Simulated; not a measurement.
## Heat carried by phonons in TePb (Fm-3m)

How well does the lattice of TePb conduct heat?

What experiment has found for this phase:
- thermal conductivity 2.4 W/m/K near room temperature (given in “Ultralow thermal conductivity from transverse acoustic phonon suppression in distorted crystalline \alpha-MgAgSb”, 2020, arxiv:2001.07070)
- thermal conductivity 2.4 W/m/K near room temperature (given in “Ultralow thermal conductivity from transverse acoustic phonon suppression in distorted crystalline α-MgAgSb”, 2020, pmc:7029039)

Main program and level: unnamed code; DFT LDA, scalar-relativistic, plane waves, PAW; PAW set soft_1.

### 1. The structure

It takes space group Fm-3m (No. 225, cubic). The conventional cell has a = 6.462 Å, b = 6.462 Å, c = 6.462 Å, α = 90.00°, β = 90.00°, γ = 90.00°. Nearest to Te lie 6 Pb at 3.23 Å. Pb has 6 Te at 3.23 Å nearest. Farther neighbours and most contacts between anions are not listed.

### 2. Probe on a coarse mesh

Before spending time, one coarse run tells the gap and the pressure of the starting cell.

input.yaml

```yaml
crystal:
  lattice:
    - [0.0, 3.231, 3.231]
    - [3.231, 0.0, 3.231]
    - [3.231, 3.231, 0.0]
  atoms:
    - { symbol: Te, position: [0.5, 0.5, 0.5] }
    - { symbol: Pb, position: [0.0, 0.0, 0.0] }
kpoints:
  mp_grid: { grid: [6, 6, 6] }
hamiltonian:
  xc: lda
  pseudopotentials: { kind: paw, paw: { folder: soft_1 }, xc_functional: pbe }
scf:
  occupations: { method: gaussian, width: 0.1 }
  lower_state_search: "off"
output:
  forces: true
  stress: true
  eigenvalues: true
```

Command:

```console
$ dft run input.yaml --threads 18 --pin off --max-ram 92160MiB --backend cuda --events-out ev --progress --plain --runs-dir out --max-vram 78GiB
```

Numbers of over 12 decimals in the logs are rounded to 6 here.

What it wrote:

```text
Engine: dft, aarch64-unknown-linux-gnu
Pseudopotentials: kind: paw
Pseudopotential: Te, paw, valence charge 16, recommended cutoff 420 eV (normal), soft_1/Te.paw
Pseudopotential: Pb, paw, valence charge 14, recommended cutoff 420 eV (normal), soft_1/Pb.paw
Functional definition: SPW92
  exchange = slater_x
  correlation = pw_c
device memory: the entry about to start is reckoned to put 0.9 GiB on a device that reports 170.5 GiB free (of which the cap on the GPU budget leaves the run 78.0 GiB)
GPU FFT provider: cuFFT
GPU libraries: cuBLAS 13.8.1, cuFFT 12.4.0, cuSOLVER 12.3.2
GPU matrix products: emulated (plane waves: as basis.precision tells), large ones in fixed point in workspaces of 1.00 GiB
Crystal: 2 atoms, lattice volume = 67.459 Å³
Basis set: ecut = 420 eV, 1363 PW (Γ)
Bands: 19, of which v1, the nominal top of the filled ones, is band 15 counted from 1 (14 counted from 0)
Symmetry: 48 space group operations
Space group: Fm-3m (ITA 225), of the structure as read, at distance tolerance 4.1e-5 Å
k-points: 16 of 216
Non-local potential: Te, projectors of the file, l = 0: 2, l = 1: 2, l = 2: 2, l = 3: 1
Non-local potential: Pb, projectors of the file, l = 0: 2, l = 1: 2, l = 2: 2, l = 3: 1
PAW form: soft (Blöchl's): semilocal exchange-correlation on the pseudo side does not see the compensation charge
PAW frozen core: Te, regenerated for the run's functional, and the local potential with it (the file was generated under x = pbe(κ = 0.804, μ = 0.219515), c = pbe(β = 0.066725))
PAW frozen core: Pb, regenerated for the run's functional, and the local potential with it (the file was generated under x = pbe(κ = 0.804, μ = 0.219515), c = pbe(β = 0.066725))
PAW one-centre angular grid: Te, 590 points (default); XC on 64 Gauss nodes
PAW one-centre angular grid: Pb, 590 points (default); XC on 64 Gauss nodes
Initial density: superposition of atomic densities (chi_scale 0.1, normalization cell, long waves kept (reshape's long-wave potential 0.00 eV rms))
Initial wavefunctions: pseudopotential atomic-orbital guess
GPU buffer pool allocated for 32768 grid points (all kernels)
GPU transforms: local potential and band sums: pruned to the plane-wave sphere, on 30×32×32
Functional: x = slater, c = lda
SCF iter   1: F=—  HF=-18432.542013 eV  |F-HF|=—  |Δ(HF+E_count)|=         —  Δρ=2.58e-2  dr2=1.25e0  ethr=3.10e-3  ⟨swp⟩=7.5  Hψ=1801  notcnv=0
preconditioner: auto → none  [insulator: Δε(μ)=0.960 eV  Ē_g=14.175 eV  σ=0.100 eV  W_gap=1.00  n_scr=14 (ndim 8)  ℏωp=20.2 eV  f_vac=0.000  D(μ)=0.00/eV (n_scr^D=0)  ε∞_Penn≈3.0]
SCF iter   2: F=—  HF=-18432.163714 eV  |F-HF|=—  |Δ(HF+E_count)|=   3.78e-1  Δρ=9.17e-3  dr2=1.12e-1  ethr=3.10e-3  ⟨swp⟩=3.9  Hψ=717  notcnv=0
SCF iter   3: F=—  HF=-18432.120247 eV  |F-HF|=—  |Δ(HF+E_count)|=   4.35e-2  Δρ=2.91e-3  dr2=4.88e-3  ethr=3.73e-4  ⟨swp⟩=3.0  Hψ=757  notcnv=0
SCF iter   4: F=—  HF=-18432.118866 eV  |F-HF|=—  |Δ(HF+E_count)|=   1.38e-3  Δρ=6.11e-4  dr2=2.09e-4  ethr=1.63e-5  ⟨swp⟩=2.1  Hψ=544  notcnv=0
SCF iter   5: F=—  HF=-18432.118860 eV  |F-HF|=—  |Δ(HF+E_count)|=   5.71e-6  Δρ=9.07e-5  dr2=6.39e-6  ethr=6.96e-7  ⟨swp⟩=2.6  Hψ=481  notcnv=0
SCF iter   6: F=—  HF=-18432.118893 eV  |F-HF|=—  |Δ(HF+E_count)|=   3.23e-5  Δρ=1.81e-5  dr2=8.89e-8  ethr=3.33e-10  ⟨swp⟩=6.4  Hψ=2058  notcnv=0
SCF iter   7: F=-18432.118893 eV  HF=-18432.118893 eV  |F-HF|=3.70e-9  |Δ(HF+E_count)|=   6.31e-8  Δρ=3.42e-6  dr2=7.16e-9  ethr=2.96e-10  ⟨swp⟩=3.0  Hψ=1069  notcnv=0
SCF 1 converged in 7 iterations: F = -18432.118893 eV  dr2 = 7.16e-9
  greatest PAW one-centre occupation: 0.999 electrons in one spin orbital (limit 2), on the Te atom at site 0 (counted from 0), in its partial waves of l = 2
SCF converged after 7 iterations
Free energy (F): -18432.118893 eV
Harris-Foulkes:  -18432.118893 eV  (|F-HF|=3.70e-9)
Internal energy: -18432.118893 eV  (E = F + TS)
E sigma→0 (E₀):  -18432.118893 eV
Entropy (-TS):   -0.000000 eV (-0.000 meV/atom)
Fermi energy:    8.746545 eV
--- Per-component energies (eV) ---
  E_band       = -322.502436
  E_kinetic    = 465.921974
  E_local      = -2726.748813  (includes V_loc(G=0)·N_el)
  E_nonlocal   = 381.099852
  E_hartree    = 1233.909849
  E_xc         = -326.742654
  E_vxc        = -241.800457  (∫ρ·V_xc dr)
  E_paw        = -14607.241021  (= ΣΔE_a)
  E_vpaw       = -668.794822  (= ΣTr[D̂ρ^β])
  E_aug_tail   = 0.000066  (compensation charges beyond the density's cutoff)
  E_ewald      = -2852.919164
  E_core_change = 0.601018  (= ΣΔE_core)
  E_smearing   = -0.000000  (= −TS)
  E_closure    = -0.000000  (closes the sum)
  Σ components = -18432.118893   (vs F -18432.118893, Δ=0.00e0)
--- Forces (eV/Å), atoms counted from 1 ---
  atom   1  Te     0.00000000    -0.00000000     0.00000000
  atom   2  Pb     0.00000000    -0.00000000    -0.00000000
  max |Σ_I F_I| component: 4.39e-25 eV/Å
--- Stress (GPa, compression-positive) ---
       -1.695433       0.000000       0.000000
        0.000000      -1.695433       0.000000
       -0.000000      -0.000000      -1.695433
  P = ⅓ Tr σ = -1.6954 GPa (-16.954 kbar)
--- Band table (eV; the first three rows and the last of 16) ---
  k-point 0: bands = [... 11 lower, 2.6885, 7.1076, 7.1076, 7.1076, 12.4344, 12.4344, 12.4344, 14.2869]
  k-point 1: bands = [... 11 lower, 1.9863, 7.1814, 7.1814, 7.4740, 11.2587, 11.5242, 11.5242, 14.0891]
  k-point 2: bands = [... 11 lower, 0.6194, 7.4024, 7.4024, 8.0297, 9.8175, 10.2437, 10.2437, 15.0099]
  k-point 15: bands = [... 11 lower, 0.5120, 4.2763, 5.0999, 7.1833, 11.1737, 12.7574, 14.3601, 14.3996]
```

It took 0.95 s on 1 × NVIDIA GB200 with 18 threads of Arm Neoverse V2, shared host; peak memory 1.1 GiB; 1.7 s of CPU time.

This step gave:

| Quantity | Value |
| --- | --- |
| pressure | -1.695 GPa |
| volume per atom | 33.73 Å³/atom |
| gap on the k-mesh | 0.6560 eV |

The start is under -1.7 GPa at this level and looks like an insulator or semiconductor on this mesh.

### 3. Relaxation

Phonons are second derivatives about a minimum, so cell and atoms are relaxed first, inside the symmetry of the start.

input.yaml, the sections that differ from step 2:

```yaml
kpoints:
  mp_grid: { grid: [8, 8, 8] }
scf:
  occupations: { method: gaussian, width: 0.02 }
  lower_state_search: "off"
relax:
  adjacent_minimum: "off"
  f_tol: 0.005
  max_steps: 80
  cell: { stress_tol: 0.05 }
# crystal, hamiltonian, output: as in step 2
```

What it wrote:

```text
[...]
Crystal: 2 atoms, lattice volume = 67.459 Å³
Basis set: ecut = 420 eV, 1363 PW (Γ)
Bands: 19, of which v1, the nominal top of the filled ones, is band 15 counted from 1 (14 counted from 0)
Symmetry: 48 space group operations
[...]
k-points: 29 of 512
[...]
SCF iter   1: F=—  HF=-18432.540401 eV  |F-HF|=—  |Δ(HF+E_count)|=         —  Δρ=2.57e-2  dr2=1.26e0  ethr=3.10e-3  ⟨swp⟩=7.8  Hψ=3218  notcnv=0
[...]
SCF iter   2: F=—  HF=-18432.162988 eV  |F-HF|=—  |Δ(HF+E_count)|=   3.77e-1  Δρ=9.25e-3  dr2=1.14e-1  ethr=3.10e-3  ⟨swp⟩=4.0  Hψ=1306  notcnv=0
[...]
SCF iter   7: F=-18432.117764 eV  HF=-18432.117764 eV  |F-HF|=7.47e-9  |Δ(HF+E_count)|=   6.24e-8  Δρ=3.92e-6  dr2=1.17e-8  ethr=3.33e-10  ⟨swp⟩=5.6  Hψ=2738  notcnv=0
SCF 1 converged in 7 iterations: F = -18432.117764 eV  dr2 = 1.17e-8
[...]
relax step   1: F+E_penalty+E_count = -18432.11776387 eV  Δ(F+E_penalty+E_count) = +0.000e0 eV  max|allowed force component| = 4.394e-25 eV/Å  Δτ_max = 0.0000 Å  P = -1.700 GPa  Ω = 67.459 Å³  (7 SCF iters, dr2 threshold 1.00e-7 eV, accepted)
[...]
Crystal: 2 atoms, lattice volume = 64.089 Å³
Basis set: ecut = 420 eV, 1243 PW (Γ)
[...]
iter 1 solved again at ethr=2.29e-6 eV; its pass at ethr=3.10e-3 eV (dr2=6.86e-4 eV) is discarded
[...]
SCF iter   2: F=—  HF=-18432.130442 eV  |F-HF|=—  |Δ(HF+E_count)|=   6.17e-5  Δρ=4.13e-4  dr2=1.30e-4  ethr=2.19e-6  ⟨swp⟩=1.0  Hψ=551  notcnv=0
[...]
SCF iter   6: F=-18432.130473 eV  HF=-18432.130473 eV  |F-HF|=1.09e-11  |Δ(HF+E_count)|=  7.13e-10  Δρ=1.54e-7  dr2=1.04e-11  ethr=3.71e-12  ⟨swp⟩=3.1  Hψ=2306  notcnv=0
SCF 2 converged in 6 iterations: F = -18432.130473 eV  dr2 = 1.04e-11
relax step   2: F+E_penalty+E_count = -18432.13047303 eV  Δ(F+E_penalty+E_count) = -1.271e-2 eV  max|allowed force component| = 1.809e-25 eV/Å  Δτ_max = 0.0000 Å  P = +0.674 GPa  Ω = 64.089 Å³  energy of the carried Pulay correction = +7.216e-4 eV  (6 SCF iters, dr2 threshold 2.00e-7 eV, accepted)
[...]
Crystal: 2 atoms, lattice volume = 65.012 Å³
[...]
SCF iter   6: F=-18432.132053 eV  HF=-18432.132053 eV  |F-HF|=7.28e-12  |Δ(HF+E_count)|=  2.62e-10  Δρ=1.45e-7  dr2=9.00e-12  ethr=1.79e-12  ⟨swp⟩=2.7  Hψ=2266  notcnv=0
SCF 3 converged in 6 iterations: F = -18432.132053 eV  dr2 = 9.00e-12
relax step   3: F+E_penalty+E_count = -18432.13205305 eV  Δ(F+E_penalty+E_count) = -1.580e-3 eV  max|allowed force component| = 5.062e-26 eV/Å  Δτ_max = 0.0000 Å  P = -0.045 GPa  Ω = 65.012 Å³  energy of the carried Pulay correction = +5.179e-4 eV  (6 SCF iters, dr2 threshold 2.00e-7 eV, accepted)
[...]
SCF iter   1: F=—  HF=-18432.131467 eV  |F-HF|=—  |Δ(HF+E_count)|=         —  Δρ=5.32e-5  dr2=3.30e-7  ethr=1.44e-7  ⟨swp⟩=3.7  Hψ=4923  notcnv=0
[...]
SCF iter   2: F=—  HF=-18432.131545 eV  |F-HF|=—  |Δ(HF+E_count)|=   7.78e-5  Δρ=2.42e-5  dr2=5.64e-8  ethr=1.10e-9  ⟨swp⟩=2.0  Hψ=984  notcnv=0
[...]
SCF iter   4: F=—  HF=-18432.131545 eV  |F-HF|=—  |Δ(HF+E_count)|=   1.29e-9  Δρ=3.84e-7  dr2=4.01e-11  ethr=7.59e-12  ⟨swp⟩=2.0  Hψ=760  notcnv=0
[...]
SCF iter   9: F=-18432.131545 eV  HF=-18432.131545 eV  |F-HF|=3.64e-12  |Δ(HF+E_count)|=  7.28e-12  Δρ=5.78e-11  dr2=4.00e-18  ethr=1.00e-12  ⟨swp⟩=3.1  Hψ=2251  notcnv=0
SCF 4 converged in 9 iterations: F = -18432.131545 eV  dr2 = 4.00e-18
relax step   4: F+E_penalty+E_count = -18432.13154490 eV  Δ(F+E_penalty+E_count) = +5.082e-4 eV  max|allowed force component| = 6.816e-28 eV/Å  Δτ_max = 0.0000 Å  P = -0.048 GPa  Ω = 65.012 Å³  stress off target by 4.79e-2 GPa  SCF on the basis re-selected at this cell (its energy is not comparable with the rows above)  (9 SCF iters)
basis re-selected at this cell: Δ(F+E_penalty+E_count) = +5.082e-4 eV, ΔP = -0.003 GPa vs the last step (what re-selecting the basis moved, of the pressure what is left beyond the Pulay correction that the steps carried, after the strain that the cell walked since its last selection, with what the two solves' SCF thresholds leave and, on support functions, any second-order correction that the steps lacked; it is no m [...]
SCF converged after 9 iterations
Free energy (F): -18432.131545 eV
[...]
Internal energy: -18432.131545 eV  (E = F + TS)
E sigma→0 (E₀):  -18432.131545 eV
Fermi energy:    9.320524 eV
[...]
--- Stress (GPa, compression-positive) ---
       -0.047869      -0.000000      -0.000000
       -0.000000      -0.047869      -0.000000
       -0.000000       0.000000      -0.047869
  P = ⅓ Tr σ = -0.0479 GPa (-0.479 kbar)
--- Band table (eV; the first three rows and the last of 29) ---
  k-point 0: bands = [... 11 lower, 3.3865, 7.5677, 7.5677, 7.5677, 13.0793, 13.0793, 13.0793, 14.8097]
  k-point 1: bands = [... 11 lower, 2.9101, 7.6108, 7.6108, 7.8388, 12.2773, 12.4677, 12.4677, 14.5938]
  k-point 2: bands = [... 11 lower, 1.8584, 7.7450, 7.7450, 8.3220, 11.0661, 11.4064, 11.4064, 14.9046]
  k-point 28: bands = [... 11 lower, 0.8205, 4.9952, 4.9952, 8.6435, 10.5989, 14.2364, 14.2364, 15.9309]
--- Relaxed structure (3 steps of the walk, 3 accepted, 1 SCFs on fresh bases) ---
  F+E_penalty+E_count = -18432.13154490 eV   max|allowed force component| = 6.816e-28 eV/Å   (the final SCF, on the basis selected at the relaxed cell)
  cell:  # Å, volume = 65.0115 Å³
    - [0, 3.191441, 3.191441]
    - [3.191441, 0, 3.191441]
    - [3.191441, 3.191441, 0]
  atoms:
    - { symbol: Te, position: [0.500000, 0.500000, 0.500000] }
    - { symbol: Pb, position: [0, 0, 0] }
```

The job ended after 3 s (1 × NVIDIA GB200 with 18 threads; peak memory 1.2 GiB).

Step by step:

```tsv
step	energy less that of the first step (eV)	largest force component (eV/Å)	pressure (GPa)	volume (Å³)
1	0.0000	0.0000	-1.70	67.46
2	-0.0127	0.0000	0.67	64.09
3	-0.0143	0.0000	-0.05	65.01
4*	-0.0138	0.0000	-0.05	65.01
```

Relaxation steps marked * repeat the geometry before them on a plane-wave basis chosen anew for their cell, so energy and pressure can jump there.

Forces are held to the 48 operations that the run works with; a distortion that breaks them can't arise in this run.

```tsv
conventional cell, symmetrised	before	after	change
a (Å)	6.462	6.383	-1.2 %
b (Å)	6.462	6.383	-1.2 %
c (Å)	6.462	6.383	-1.2 %
volume (Å³/atom)	33.73	32.51	-3.6 %
```

Final coordinates:

```xyz
2
Lattice="0.0000 3.1914 3.1914 3.1914 0.0000 3.1914 3.1914 3.1914 0.0000" Properties=species:S:1:pos:R:3 pbc="T T T"
Te    3.1914    3.1914    3.1914
Pb    0.0000    0.0000    0.0000
```

Numbers from this step:

* pressure: -0.04787 GPa
* gap on the k-mesh: 0.5784 eV
* volume per atom: 32.51 Å³/atom

The relaxation ends with a pressure of -0.05 GPa.

### 4. A second relaxation

The relaxation is run once more from where the first one ended, as the script does after a large change of volume or of the gap, with mesh and occupations reviewed.

input.yaml, the sections that differ from step 3:

```yaml
crystal:
  lattice:
    - [0.0, 3.1914407362, 3.1914407362]
    - [3.1914407362, 0.0, 3.1914407362]
    - [3.1914407362, 3.1914407362, 0.0]
  atoms:
    - { symbol: Te, position: [0.5, 0.5, 0.5] }
    - { symbol: Pb, position: [0.0, 0.0, 0.0] }
kpoints:
  mp_grid: { grid: [10, 10, 10] }
# hamiltonian, scf, output, relax: as in step 3
```

What it wrote:

```text
[...]
Crystal: 2 atoms, lattice volume = 65.012 Å³
Basis set: ecut = 420 eV, 1243 PW (Γ)
Bands: 19, of which v1, the nominal top of the filled ones, is band 15 counted from 1 (14 counted from 0)
Symmetry: 48 space group operations
[...]
k-points: 47 of 1000
[...]
k-point 46: bands = [... 11 lower, 0.9086, 4.7593, 5.2886, 8.2142, 11.1645, 13.6770, 14.8035, 15.4389]
--- Relaxed structure (2 steps of the walk, 2 accepted, 1 SCFs on fresh bases) ---
[...]
cell:  # Å, volume = 64.8989 Å³
    - [0, 3.189596, 3.189596]
    - [3.189596, 0, 3.189596]
    - [3.189596, 3.189596, 0]
  atoms:
    - { symbol: Te, position: [0.5, 0.5, 0.5] }
    - { symbol: Pb, position: [0, 0, 0] }
[key lines of the parts left out:]
SCF converged after 7 iterations
Free energy (F): -18432.131847 eV
Fermi energy:    9.348032 eV
P = ⅓ Tr σ = 0.0259 GPa (0.259 kbar)
```

Elapsed: 2 s, on 1 × NVIDIA GB200 with 18 threads; peak memory 1.1 GiB; 4.9 s of CPU time.

Little changed from the start: no atom moved by 0.005 Å and no cell edge by 0.1 %.

Numbers from this step:

* pressure: 0.02592 GPa
* gap on the k-mesh: 0.5748 eV
* volume per atom: 32.45 Å³/atom

### 5. Tight relaxation

The thresholds are tightened for a last relaxation ahead of the phonons, and where mesh or smearing change with them the cell follows.

input.yaml, the sections that differ from step 4:

```yaml
crystal:
  lattice:
    - [0.0, 3.1895962883, 3.1895962883]
    - [3.1895962883, 0.0, 3.1895962883]
    - [3.1895962883, 3.1895962883, 0.0]
  atoms:
    - { symbol: Te, position: [0.5, 0.5, 0.5] }
    - { symbol: Pb, position: [0.0, 0.0, 0.0] }
kpoints:
  mp_grid: { grid: [12, 12, 12] }
scf:
  occupations: { method: fixed }
  lower_state_search: "off"
relax:
  adjacent_minimum: "off"
  f_tol: 0.001
  max_steps: 60
  cell: { stress_tol: 0.01 }
# hamiltonian, output: as in step 4
```

What it wrote:

```text
[...]
Crystal: 2 atoms, lattice volume = 64.899 Å³
Basis set: ecut = 420 eV, 1243 PW (Γ)
Bands: 19, of which v1, the nominal top of the filled ones, is band 15 counted from 1 (14 counted from 0)
Symmetry: 48 space group operations
[...]
k-points: 72 of 1728
[...]
k-point 71: bands = [... 11 lower, 0.8369, 5.0067, 5.0067, 8.6620, 10.6186, 14.2567, 14.2567, 15.9552]
--- Relaxed structure (3 steps of the walk, 3 accepted, 1 SCFs on fresh bases) ---
[...]
cell:  # Å, volume = 64.9312 Å³
    - [0, 3.190125, 3.190125]
    - [3.190125, 0, 3.190125]
    - [3.190125, 3.190125, 0]
  atoms:
    - { symbol: Te, position: [0.500000, 0.500000, 0.500000] }
    - { symbol: Pb, position: [0, 0, 0] }
[key lines of the parts left out:]
SCF converged after 5 iterations
Free energy (F): -18432.131833 eV
Fermi energy:    9.052239 eV
P = ⅓ Tr σ = 0.0001 GPa (0.001 kbar)
```

The job ended after 2.6 s (1 × NVIDIA GB200 with 18 threads; peak memory 1.1 GiB).

Little changed from the start: no atom moved by 0.005 Å and no cell edge by 0.1 %.

This step gave:

- pressure: 7.48e-5 GPa
- gap on the k-mesh: 0.5759 eV
- volume per atom: 32.47 Å³/atom

The residual pressure is 7.5e-5 GPa, small enough for phonons.

[end of part 1 of 2]

[Logs are printed without paths, hosts, clocks, repeated set-up lines and the standing remarks that a program may print on its own settings, such as how far it seeks lower states.]

[Hosts, paths, dates, database ids (printed as entryN), source tags and the programs' standing remarks are cut or masked in the printed files.]

[A step with changed settings may run another functional than the one named; its input shows which.]
